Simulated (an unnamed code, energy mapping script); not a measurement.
## Ba2CoWO6: energy mapping under LDA+25 % on-site EXX

How strongly do the moments of Ba2CoWO6 couple under LDA+25 % on-site EXX? The plan is to run several orders and fit a Heisenberg model.

Method: LDA with 25 % exact exchange on Co d, ortho-atomic projectors; plane waves, collinear spin, no spin–orbit coupling, in the unnamed code.

### 1. The starting structure

It takes space group Fm-3m (No. 225, cubic). The conventional cell has a = 8.108 Å, b = 8.108 Å, c = 8.108 Å, α = 90.00°, β = 90.00°, γ = 90.00°. Nearest to Ba lie 12 O at 2.87 Å. Nearest to Co lie 6 O at 2.13 Å. W has 6 O at 1.93 Å nearest. Nearest to O lie 1 W at 1.93 Å and 1 Co at 2.13 Å and 4 Ba at 2.87 Å. Farther neighbours and most contacts between anions are not listed.

Exact exchange inside the open shell alone is meant to stand in for a hybrid functional at about the cost of a +U run; the other states stay uncorrected.

### 2. Parallel start in cell A (20 atoms)

The parallel order is the zero of energy for this cell and mesh.

input.yaml

```yaml
crystal:
  lattice:
    - [0.0, -4.053995, -4.053995]
    - [0.0, 4.053995, -4.053995]
    - [8.10799, 0.0, 0.0]
  atoms:
    - { symbol: Ba, position: [0.0, 0.5, 0.75] }
    - { symbol: Ba, position: [0.5, 0.0, 0.25] }
    - { symbol: Ba, position: [0.0, 0.5, 0.25] }
    - { symbol: Ba, position: [0.5, 0.0, 0.75] }
    - { symbol: Co, position: [0.5, 0.5, 0.5], spin: 3.0 }
    - { symbol: Co, position: [0.0, 0.0, 0.0], spin: 3.0 }
    - { symbol: W, position: [0.5, 0.5, 0.0] }
    - { symbol: W, position: [0.0, 0.0, 0.5] }
    - { symbol: O, position: [0.5, 0.5, 0.7625] }
    - { symbol: O, position: [0.0, 0.0, 0.2625] }
    - { symbol: O, position: [0.7375, 0.2625, 0.0] }
    - { symbol: O, position: [0.2375, 0.7625, 0.5] }
    - { symbol: O, position: [0.5, 0.5, 0.2375] }
    - { symbol: O, position: [0.0, 0.0, 0.7375] }
    - { symbol: O, position: [0.2625, 0.7375, 0.0] }
    - { symbol: O, position: [0.7625, 0.2375, 0.5] }
    - { symbol: O, position: [0.7375, 0.7375, 0.0] }
    - { symbol: O, position: [0.2375, 0.2375, 0.5] }
    - { symbol: O, position: [0.2625, 0.2625, 0.0] }
    - { symbol: O, position: [0.7625, 0.7625, 0.5] }
magnetization:
  spin_polarized: true
kpoints:
  mp_grid: { grid: [5, 5, 3] }
hamiltonian:
  xc: lda
  hubbard:
    sites: [{ species: Co, l: d, exx: { coeff: 0.25 } }]
    projectors: ortho-atomic
scf:
  occupations: { method: fermi_dirac, width: 0.05 }
output:
  eigenvalues: true
```

Run with:

```sh
> dft run input.yaml --threads 8 --pin off --max-ram 14336MiB --backend cpu --events-out ev --progress --plain --runs-dir out
```

Numbers of over 12 decimals in the logs are rounded to 6 here.

What it wrote:

```text
Engine: dft, aarch64-unknown-linux-gnu
Pseudopotentials: kind: paw
Pseudopotential: Ba, paw, valence charge 10, recommended cutoff 420 eV (normal), Ba.paw
Pseudopotential: Co, paw, valence charge 17, recommended cutoff 420 eV (normal), Co.paw
Pseudopotential: W, paw, valence charge 14, recommended cutoff 420 eV (normal), W.paw
Pseudopotential: O, paw, valence charge 6, recommended cutoff 420 eV (normal), O.paw
Functional definition: SPW92
  exchange = slater_x
  correlation = pw_c
Crystal: 20 atoms, lattice volume = 266.508 Å³
Basis set: ecut = 420 eV, 5223 PW (Γ)
Bands: 110, of which v1, the nominal top of the filled ones, is band 87 counted from 1 (86 counted from 0)
Symmetry: 32 space group operations
Space group: Fm-3m (ITA 225), of the structure as read, at distance tolerance 6.4e-5 Å
Magnetic group: BNS 225.116 (UNI 1618), of the structure as read, at distance tolerance 6.4e-5 Å
k-points: 12 of 75
Non-local potential: Ba, projectors of the file, l = 0: 3, l = 1: 2, l = 2: 2, l = 3: 2
Non-local potential: Co, projectors of the file, l = 0: 3, l = 1: 2, l = 2: 3, l = 3: 1
Non-local potential: W, projectors of the file, l = 0: 3, l = 1: 2, l = 2: 2, l = 3: 1
Non-local potential: O, projectors of the file, l = 0: 2, l = 1: 2, l = 2: 1
PAW form: soft (Blöchl's): semilocal exchange-correlation on the pseudo side does not see the compensation charge
PAW frozen core: Ba, regenerated for the run's functional, and the local potential with it (the file was generated under x = pbe(κ = 0.804, μ = 0.219515), c = pbe(β = 0.066725))
PAW frozen core: Co, regenerated for the run's functional, and the local potential with it (the file was generated under x = pbe(κ = 0.804, μ = 0.219515), c = pbe(β = 0.066725))
PAW frozen core: W, regenerated for the run's functional, and the local potential with it (the file was generated under x = pbe(κ = 0.804, μ = 0.219515), c = pbe(β = 0.066725))
PAW frozen core: O, regenerated for the run's functional, and the local potential with it (the file was generated under x = pbe(κ = 0.804, μ = 0.219515), c = pbe(β = 0.066725))
PAW one-centre angular grid: Ba, 194 points (default); XC on 64 Gauss nodes
PAW one-centre angular grid: Co, 590 points (default); XC on 64 Gauss nodes
PAW one-centre angular grid: W, 590 points (default); XC on 64 Gauss nodes
PAW one-centre angular grid: O, 110 points (default); XC on 64 Gauss nodes
Initial density: superposition of atomic densities (chi_scale 0.1, normalization cell, long waves kept (reshape's long-wave potential 0.01 eV rms))
Starting moments: Σ|m| = 6 μB on 2 of 20 sites
Initial wavefunctions: pseudopotential atomic-orbital guess
Functional: x = slater, c = lda
SCF iter   1: F=—  HF=-60190.632872 eV  |F-HF|=—  |Δ(HF+E_count)|=         —  Δρ=1.88e-1 (↑5.62e-2 ↓1.88e-1)  dr2=1.85e2  dr2_m=1.36e1  M=2.642 μB ∫|m|=2.700 μB  β_m=0.30  ethr=3.10e-3  ⟨swp⟩=8.7  Hψ=13349  notcnv=0  defer=35
preconditioner: auto → Kerker (q_TF=auto, 2.541 Å⁻¹)  [metal: Δε(μ)=0.010 eV  Ē_g=12.223 eV  σ=0.050 eV  W_gap=0.05  n_scr=66 (ndim 8)  ℏωp=26.3 eV  f_vac=0.000  D(μ)=14.03/eV (n_scr^D=122)]
spin=Collinear: Kerker preconditioning applied to the charge; magnetization (m = ρ↑ − ρ↓) channel mixes plain (no charge-response kernel on spin).
SCF iter   2: F=—  HF=-60177.287942 eV  |F-HF|=—  |Δ(HF+E_count)|=    1.33e1  Δρ=7.16e-2 (↑3.73e-2 ↓7.16e-2)  dr2=3.20e1  dr2_m=1.92e0  M=6.000 μB ∫|m|=6.230 μB  β_m=1.00  ethr=3.10e-3  ⟨swp⟩=4.0  Hψ=6517  notcnv=0  defer=322
SCF iter   3: F=—  HF=-60172.506399 eV  |F-HF|=—  |Δ(HF+E_count)|=    4.78e0  Δρ=2.65e-2 (↑2.65e-2 ↓2.64e-2)  dr2=1.57e1  dr2_m=6.10e-3  M=6.000 μB ∫|m|=6.180 μB  β_m=0.30  ethr=3.10e-3  ⟨swp⟩=3.6  Hψ=5942  notcnv=0  defer=366
SCF iter   4: F=—  HF=-60170.121958 eV  |F-HF|=—  |Δ(HF+E_count)|=    2.38e0  Δρ=1.73e-2 (↑1.72e-2 ↓1.73e-2)  dr2=2.79e0  dr2_m=1.34e-2  M=6.000 μB ∫|m|=6.216 μB  β_m=0.30  ethr=3.10e-3  ⟨swp⟩=4.3  Hψ=7242  notcnv=0  defer=341
SCF iter   5: F=—  HF=-60170.231176 eV  |F-HF|=—  |Δ(HF+E_count)|=   1.09e-1  Δρ=2.64e-2 (↑1.31e-2 ↓2.64e-2)  dr2=3.21e0  dr2_m=1.56e-1  M=6.000 μB ∫|m|=6.512 μB  β_m=1.00  ethr=1.60e-3  ⟨swp⟩=3.1  Hψ=6168  notcnv=0  defer=374
SCF iter   6: F=—  HF=-60169.755474 eV  |F-HF|=—  |Δ(HF+E_count)|=   4.76e-1  Δρ=1.00e-2 (↑8.54e-3 ↓1.00e-2)  dr2=7.23e-1  dr2_m=2.36e-2  M=6.000 μB ∫|m|=6.441 μB  β_m=0.30  ethr=1.60e-3  ⟨swp⟩=3.0  Hψ=4854  notcnv=0  defer=386
SCF iter   7: F=—  HF=-60169.831312 eV  |F-HF|=—  |Δ(HF+E_count)|=   7.58e-2  Δρ=1.06e-2 (↑4.05e-3 ↓1.06e-2)  dr2=2.62e-1  dr2_m=8.78e-2  M=6.000 μB ∫|m|=6.257 μB  β_m=0.30  ethr=4.15e-4  ⟨swp⟩=2.5  Hψ=4356  notcnv=0  defer=390
SCF iter   8: F=—  HF=-60170.034397 eV  |F-HF|=—  |Δ(HF+E_count)|=   2.03e-1  Δρ=7.58e-3 (↑2.62e-3 ↓7.58e-3)  dr2=3.04e-2  dr2_m=5.86e-2  M=6.000 μB ∫|m|=6.297 μB  β_m=1.00  ethr=1.50e-4  ⟨swp⟩=3.9  Hψ=5727  notcnv=0  defer=373
SCF iter   9: F=—  HF=-60170.202487 eV  |F-HF|=—  |Δ(HF+E_count)|=   1.68e-1  Δρ=2.70e-3 (↑1.77e-3 ↓2.70e-3)  dr2=3.19e-2  dr2_m=8.08e-4  M=6.000 μB ∫|m|=6.301 μB  β_m=1.00  ethr=1.74e-5  ⟨swp⟩=2.5  Hψ=4491  notcnv=0  defer=373
[...]
an SCF along what the orbitals of the run's state read of its open shells (or to have them read: on a GPU, or by another smearing), with 28 of the crystal's symmetry operations given up (24 k-points in place of 12), reached no lower state that the run goes on to. This is no proof of a minimum
Symmetry: 2 space group operations
k-points: 38 of 75
iter 1 solved again at ethr=1.14e-12 eV; its pass at ethr=5.75e-7 eV (dr2=1.98e-9 eV) is discarded
SCF iter   1: F=—  HF=-60172.303468 eV  |F-HF|=—  |Δ(HF+E_count)|=         —  Δρ=6.72e-7 (↑6.72e-7 ↓5.71e-7)  dr2=1.97e-9  dr2_m=2.84e-10  M=6.000 μB ∫|m|=6.069 μB  ethr=1.14e-12  ⟨swp⟩=2.0  Hψ=32472  notcnv=0
spin=Collinear: Resta preconditioning applied to the charge; magnetization (m = ρ↑ − ρ↓) channel mixes plain (no charge-response kernel on spin).
SCF iter   2: F=—  HF=-60172.303469 eV  |F-HF|=—  |Δ(HF+E_count)|=   6.99e-7  Δρ=2.08e-5 (↑2.02e-5 ↓2.08e-5)  dr2=5.25e-6  dr2_m=1.99e-8  M=6.000 μB ∫|m|=6.069 μB  ethr=5.75e-7  ⟨swp⟩=1.0  Hψ=22420  notcnv=0
SCF iter   3: F=-60172.303468 eV  HF=-60172.303468 eV  |F-HF|=2.69e-8  |Δ(HF+E_count)|=   6.84e-7  Δρ=1.12e-6 (↑1.08e-6 ↓1.12e-6)  dr2=2.94e-8  dr2_m=4.21e-10  M=6.000 μB ∫|m|=6.069 μB  ethr=5.75e-11  ⟨swp⟩=2.4  Hψ=18877  notcnv=0
an SCF along what the orbitals of the run's state read of its open shells (or to have them read: on a GPU, or by another smearing), with 30 of the crystal's symmetry operations given up (38 k-points in place of 12), reached no lower state that the run goes on to. This is no proof of a minimum
iter 1 solved again at ethr=2.88e-11 eV; its pass at ethr=5.75e-7 eV (dr2=5.01e-8 eV) is discarded
SCF iter   1: F=—  HF=-60170.370215 eV  |F-HF|=—  |Δ(HF+E_count)|=         —  Δρ=3.25e-6 (↑1.80e-6 ↓3.25e-6)  dr2=6.45e-8  dr2_m=1.88e-9  M=6.000 μB ∫|m|=6.282 μB  ethr=2.88e-11  ⟨swp⟩=2.7  Hψ=33622  notcnv=0
spin=Collinear: Kerker preconditioning applied to the charge; magnetization (m = ρ↑ − ρ↓) channel mixes plain (no charge-response kernel on spin).
SCF iter   2: F=—  HF=-60172.278166 eV  |F-HF|=—  |Δ(HF+E_count)|=    1.91e0  Δρ=1.56e-3 (↑1.56e-3 ↓1.06e-3)  dr2=1.04e-2  dr2_m=1.32e-3  M=6.000 μB ∫|m|=6.082 μB  ethr=1.07e-5  ⟨swp⟩=2.0  Hψ=10959  notcnv=0
preconditioner: auto → Resta (q_TF=auto, 2.541 Å⁻¹)  ε∞=5.2  [insulator: Δε(μ)=2.167 eV  Ē_g=13.242 eV  σ=0.050 eV  W_gap=1.00  n_scr=66 (ndim 8)  ℏωp=27.1 eV  f_vac=0.000  D(μ)=0.00/eV (n_scr^D=0)  ε∞_Penn≈5.2]
spin=Collinear: Resta preconditioning applied to the charge; magnetization (m = ρ↑ − ρ↓) channel mixes plain (no charge-response kernel on spin).
SCF iter   3: F=—  HF=-60172.275698 eV  |F-HF|=—  |Δ(HF+E_count)|=   2.47e-3  Δρ=2.35e-4 (↑9.79e-5 ↓2.35e-4)  dr2=1.26e-4  dr2_m=2.53e-5  M=6.000 μB ∫|m|=6.075 μB  ethr=5.75e-7  ⟨swp⟩=2.0  Hψ=7768  notcnv=0
SCF iter   4: F=—  HF=-60172.275663 eV  |F-HF|=—  |Δ(HF+E_count)|=   3.42e-5  Δρ=2.40e-5 (↑2.40e-5 ↓1.29e-5)  dr2=1.62e-6  dr2_m=2.90e-7  M=6.000 μB ∫|m|=6.073 μB  ethr=1.24e-7  ⟨swp⟩=2.0  Hψ=6453  notcnv=0
an SCF from an earlier converged SCF that another search, or another magnetic order, replaced, along what its orbitals showed of its open shells (or to have them read), with 16 of the crystal's symmetry operations given up, reached no lower state that the run goes on to. This is no proof of a minimum
SCF converged after 2 iterations
Stability not told: the SCF's own minimisation came to no verdict on its close; the lowest value that the minimisation read is 2.9e-2 (residual 2.3e-3): no lower mode is shown, and none is ruled out
Magnetization: 6.0000 μB (90.0000 up, 84.0000 down)
Absolute magnetization: 6.0659 μB (∫|ρ↑−ρ↓|, with the PAW one-centre terms)
Spin contamination: 0.0141 ħ² per cell (⟨S²⟩ above its minimum at these occupations)
Per-site moments (μB) at R_I (Å): [(-0.00112381, 1.183214), (-0.00112381, 1.183214), (-0.00112381, 1.183214), (-0.00112381, 1.183214), (2.654986, 0.877943), (2.654986, 0.877943), (0.013457, 0.794330), (0.013457, 0.794330), (0.026064, 0.794330), (0.026064, 0.794330), (0.026077, 0.794330), (0.026077, 0.794330), (0.026064, 0.794330), (0.026064, 0.794330), (0.026077, 0.794330), (0.026077, 0.794330), (0.026077, 0.794330), (0.026077, 0.794330), (0.026077, 0.794330), (0.026077, 0.794330)]
Free energy (F): -60172.303468 eV
Harris-Foulkes:  -60172.303468 eV  (|F-HF|=1.15e-9)
Internal energy: -60172.303468 eV  (E = F + TS)
E sigma→0 (E₀):  -60172.303468 eV
Fermi energy:    11.686467 eV
--- Per-component energies (eV) ---
  E_band       = -1085.230557
  E_kinetic    = 4547.789588
  E_local      = -15032.050313  (includes V_loc(G=0)·N_el)
  E_nonlocal   = 1779.538427
  E_hartree    = 6003.944943
  E_xc         = -2379.902621
  E_vxc        = -2545.123842  (∫ρ·V_xc dr)
  E_hubbard    = 10.624535  (on-site DFT+U / exact-exchange correction)
  E_vhub       = -18.635437  (the Hubbard potential's part of the band-sum identity)
  E_paw        = -41516.670550  (= ΣΔE_a)
  E_vpaw       = -1824.666566  (= ΣTr[D̂ρ^β])
  E_aug_tail   = 0.029313  (compensation charges beyond the density's cutoff)
  E_ewald      = -13589.302719
  E_core_change = 3.695927  (= ΣΔE_core)
  E_smearing   = -0.000000  (= −TS)
  E_closure    = 0.000000  (closes the sum)
  Σ components = -60172.303468   (vs F -60172.303468, Δ=0.00e0)
--- On-site exact exchange (per corrected site; eV) ---
  site 4 (l=d): alpha=0.2500 dc=exchange radial=all-electron (raw norm 1.0000)  F^k = [24.0241, 10.8035, 6.6660, 0.0000]  J_bar=1.2478  alpha(F0-J_bar)=5.6941
           E_x^HF=-98.404433  E_dc=-119.653504  alpha(E_x^HF-E_dc)=5.312268
  site 5 (l=d): alpha=0.2500 dc=exchange radial=all-electron (raw norm 1.0000)  F^k = [24.0241, 10.8035, 6.6660, 0.0000]  J_bar=1.2478  alpha(F0-J_bar)=5.6941
           E_x^HF=-98.404433  E_dc=-119.653504  alpha(E_x^HF-E_dc)=5.312268
--- Band table (eV; the first three rows and the last of 48) ---
  k-point 0 ↑: bands = [... 83 lower, 9.6997, 9.7011, 9.7148, 9.9893, 10.0338, 10.0375, 10.0418, 13.2119, ... 19 higher]
  k-point 1 ↑: bands = [... 83 lower, 9.7681, 9.7919, 9.8730, 9.8899, 9.9372, 10.0017, 10.0257, 13.2954, ... 19 higher]
  k-point 2 ↑: bands = [... 83 lower, 9.7103, 9.7767, 9.8138, 9.8868, 9.9406, 9.9826, 10.0683, 13.3119, ... 19 higher]
  k-point 23 ↓: bands = [... 83 lower, 10.2898, 13.3245, 13.3406, 13.8327, 13.8807, 14.0895, 14.1097, 14.3419, ... 19 higher]
Occupation matrices written to <dir>
```

Wall time 7.4 min (8 threads of Arm Neoverse V2, shared host); peak memory 6.3 GiB; 58 min of CPU time.

Spin moment in the sphere by atom:

```
atom  spin moment in the sphere (μB)
 Ba1                            0.00
 Ba2                            0.00
 Ba3                            0.00
 Ba4                            0.00
 Co5                            2.65
 Co6                            2.65
  W7                            0.01
  W8                            0.01
  O9                            0.03
 O10                            0.03
 O11                            0.03
 O12                            0.03
 O13                            0.03
 O14                            0.03
 O15                            0.03
 O16                            0.03
 O17                            0.03
 O18                            0.03
 O19                            0.03
 O20                            0.03
```

The run ends ferromagnetic.

### 3. Run 2 (compensated +−; cell A, 20 atoms)

This order reverses 8 of the 12 neighbours at 5.73 Å, counted for an average magnetic atom.

Changes to input.yaml since step 2:

```diff
@@ -11,3 +11,3 @@
     - { symbol: Co, position: [0.5, 0.5, 0.5], spin: 3.0 }
-    - { symbol: Co, position: [0.0, 0.0, 0.0], spin: 3.0 }
+    - { symbol: Co, position: [0.0, 0.0, 0.0], spin: -3.0 }
     - { symbol: W, position: [0.5, 0.5, 0.0] }
```

What it wrote:

```text
[...]
Crystal: 20 atoms, lattice volume = 266.508 Å³
Basis set: ecut = 420 eV, 5223 PW (Γ)
Bands: 110, of which v1, the nominal top of the filled ones, is band 87 counted from 1 (86 counted from 0)
Symmetry: 16 space group operations
[...]
k-points: 12 of 75
[...]
Starting moments: Σ|m| = 6 μB on 2 of 20 sites
Starting magnetic order: antiferromagnet; a translation exchanges its spin sublattices: spin-degenerate at every k-point
[...]
SCF iter   1: F=—  HF=-60190.626891 eV  |F-HF|=—  |Δ(HF+E_count)|=         —  Δρ=1.39e-1 (↑1.39e-1 ↓1.39e-1)  dr2=1.84e2  dr2_m=1.36e1  M=0.000 μB ∫|m|=2.744 μB  β_m=0.30  ethr=3.10e-3  ⟨swp⟩=6.2  Hψ=11947  notcnv=0  defer=203
[...]
SCF iter   7: F=—  HF=-60171.536987 eV  |F-HF|=—  |Δ(HF+E_count)|=   1.98e-1  Δρ=2.99e-3 (↑2.98e-3 ↓2.99e-3)  dr2=6.38e-2  dr2_m=3.56e-3  M=-0.000 μB ∫|m|=6.160 μB  β_m=0.30  ethr=5.12e-4  ⟨swp⟩=3.2  Hψ=5421  notcnv=0  defer=355
[...]
spin-set hold released at iteration 7 (site moments contracting): the magnetisation degrees of freedom join the quasi-Newton model from the next iteration; the mixer history was flushed
SCF iter   8: F=—  HF=-60171.759083 eV  |F-HF|=—  |Δ(HF+E_count)|=   2.22e-1  Δρ=2.07e-3 (↑2.07e-3 ↓2.07e-3)  dr2=4.50e-2  dr2_m=2.01e-3  M=-0.000 μB ∫|m|=6.146 μB  β_m=0.65  ethr=3.67e-5  ⟨swp⟩=2.4  Hψ=5333  notcnv=0  defer=356
[...]
SCF iter  16: F=-60171.979233 eV  HF=-60171.979233 eV  |F-HF|=5.12e-9  |Δ(HF+E_count)|=   1.81e-7  Δρ=2.45e-6 (↑2.41e-6 ↓2.45e-6)  dr2=3.50e-8  dr2_m=8.21e-10  M=-0.000 μB ∫|m|=6.100 μB  ethr=5.75e-11  ⟨swp⟩=19.3  Hψ=17640  notcnv=0
SCF 1 converged in 16 iterations: F = -60171.979233 eV  dr2 = 3.50e-8
[...]
Symmetry: 4 space group operations
k-points: 24 of 75
[...]
SCF 2 converged in 8 iterations: F = -60172.303939 eV  dr2 = 1.51e-9
[...]
SCF 3 converged in 2 iterations: F = -60172.303939 eV  dr2 = 7.20e-10
Symmetry: 2 space group operations
k-points: 38 of 75
[...]
SCF converged after 2 iterations
[...]
Magnetization: 0.0000 μB (87.0000 up, 87.0000 down)
Absolute magnetization: 6.0516 μB (∫|ρ↑−ρ↓|, with the PAW one-centre terms)
[...]
Per-site moments (μB) at R_I (Å): [(-0.000224693, 1.183214), (0.000224692, 1.183214), (-0.000224693, 1.183214), (0.000224692, 1.183214), (2.654612, 0.877943), (-2.654612, 0.877943), (-0.00452513, 0.794330), (0.00452514, 0.794330), (0.025968, 0.794330), (-0.025968, 0.794330), (-0.026089, 0.794330), (0.026089, 0.794330), (0.025968, 0.794330), (-0.025968, 0.794330), (-0.026089, 0.794330), (0.026089, 0.794330), (-0.026089, 0.794330), (0.026089, 0.794330), (-0.026089, 0.794330), (0.026089, 0.794330)]
Free energy (F): -60172.303939 eV
[...]
Internal energy: -60172.303939 eV  (E = F + TS)
E sigma→0 (E₀):  -60172.303939 eV
Fermi energy:    11.770485 eV
[...]
--- On-site exact exchange (per corrected site; eV) ---
[...]
E_x^HF=-98.405222  E_dc=-119.653497  alpha(E_x^HF-E_dc)=5.312069
[...]
E_x^HF=-98.405224  E_dc=-119.653501  alpha(E_x^HF-E_dc)=5.312069
--- Band table (eV; the first three rows and the last of 48) ---
  k-point 0 ↑: bands = [... 83 lower, 10.0544, 10.0600, 10.0638, 10.0932, 12.9496, 13.3606, 13.6214, 13.6378, ... 19 higher]
  k-point 1 ↑: bands = [... 83 lower, 9.8953, 10.0102, 10.0559, 10.1344, 13.0644, 13.3971, 13.6578, 13.7402, ... 19 higher]
  k-point 2 ↑: bands = [... 83 lower, 9.9540, 9.9954, 9.9997, 10.1045, 13.1226, 13.4283, 13.6206, 13.6588, ... 19 higher]
  k-point 23 ↓: bands = [... 83 lower, 9.8598, 10.0223, 10.0476, 10.2464, 13.3155, 13.4300, 13.8232, 13.8764, ... 19 higher]
Occupation matrices written to <dir>
```

Run time: 4.3 min. Hardware: 8 threads; peak memory 6.4 GiB.

(Continued in part 2 of 2.)

[Logs and program files are shortened in this print: banners, set-up blocks, solver, clock and traceback lines can be left out without a mark of their own.]

[Logs are printed without paths, hosts, clocks, repeated set-up lines and the standing remarks that a program may print on its own settings, such as how far it seeks lower states.]

[Hosts, paths, dates, database ids (printed as entryN), source tags and the programs' standing remarks are cut or masked in the printed files.]

[Where a cell is said to come from a database of computed structures, the database is the Materials Project.]
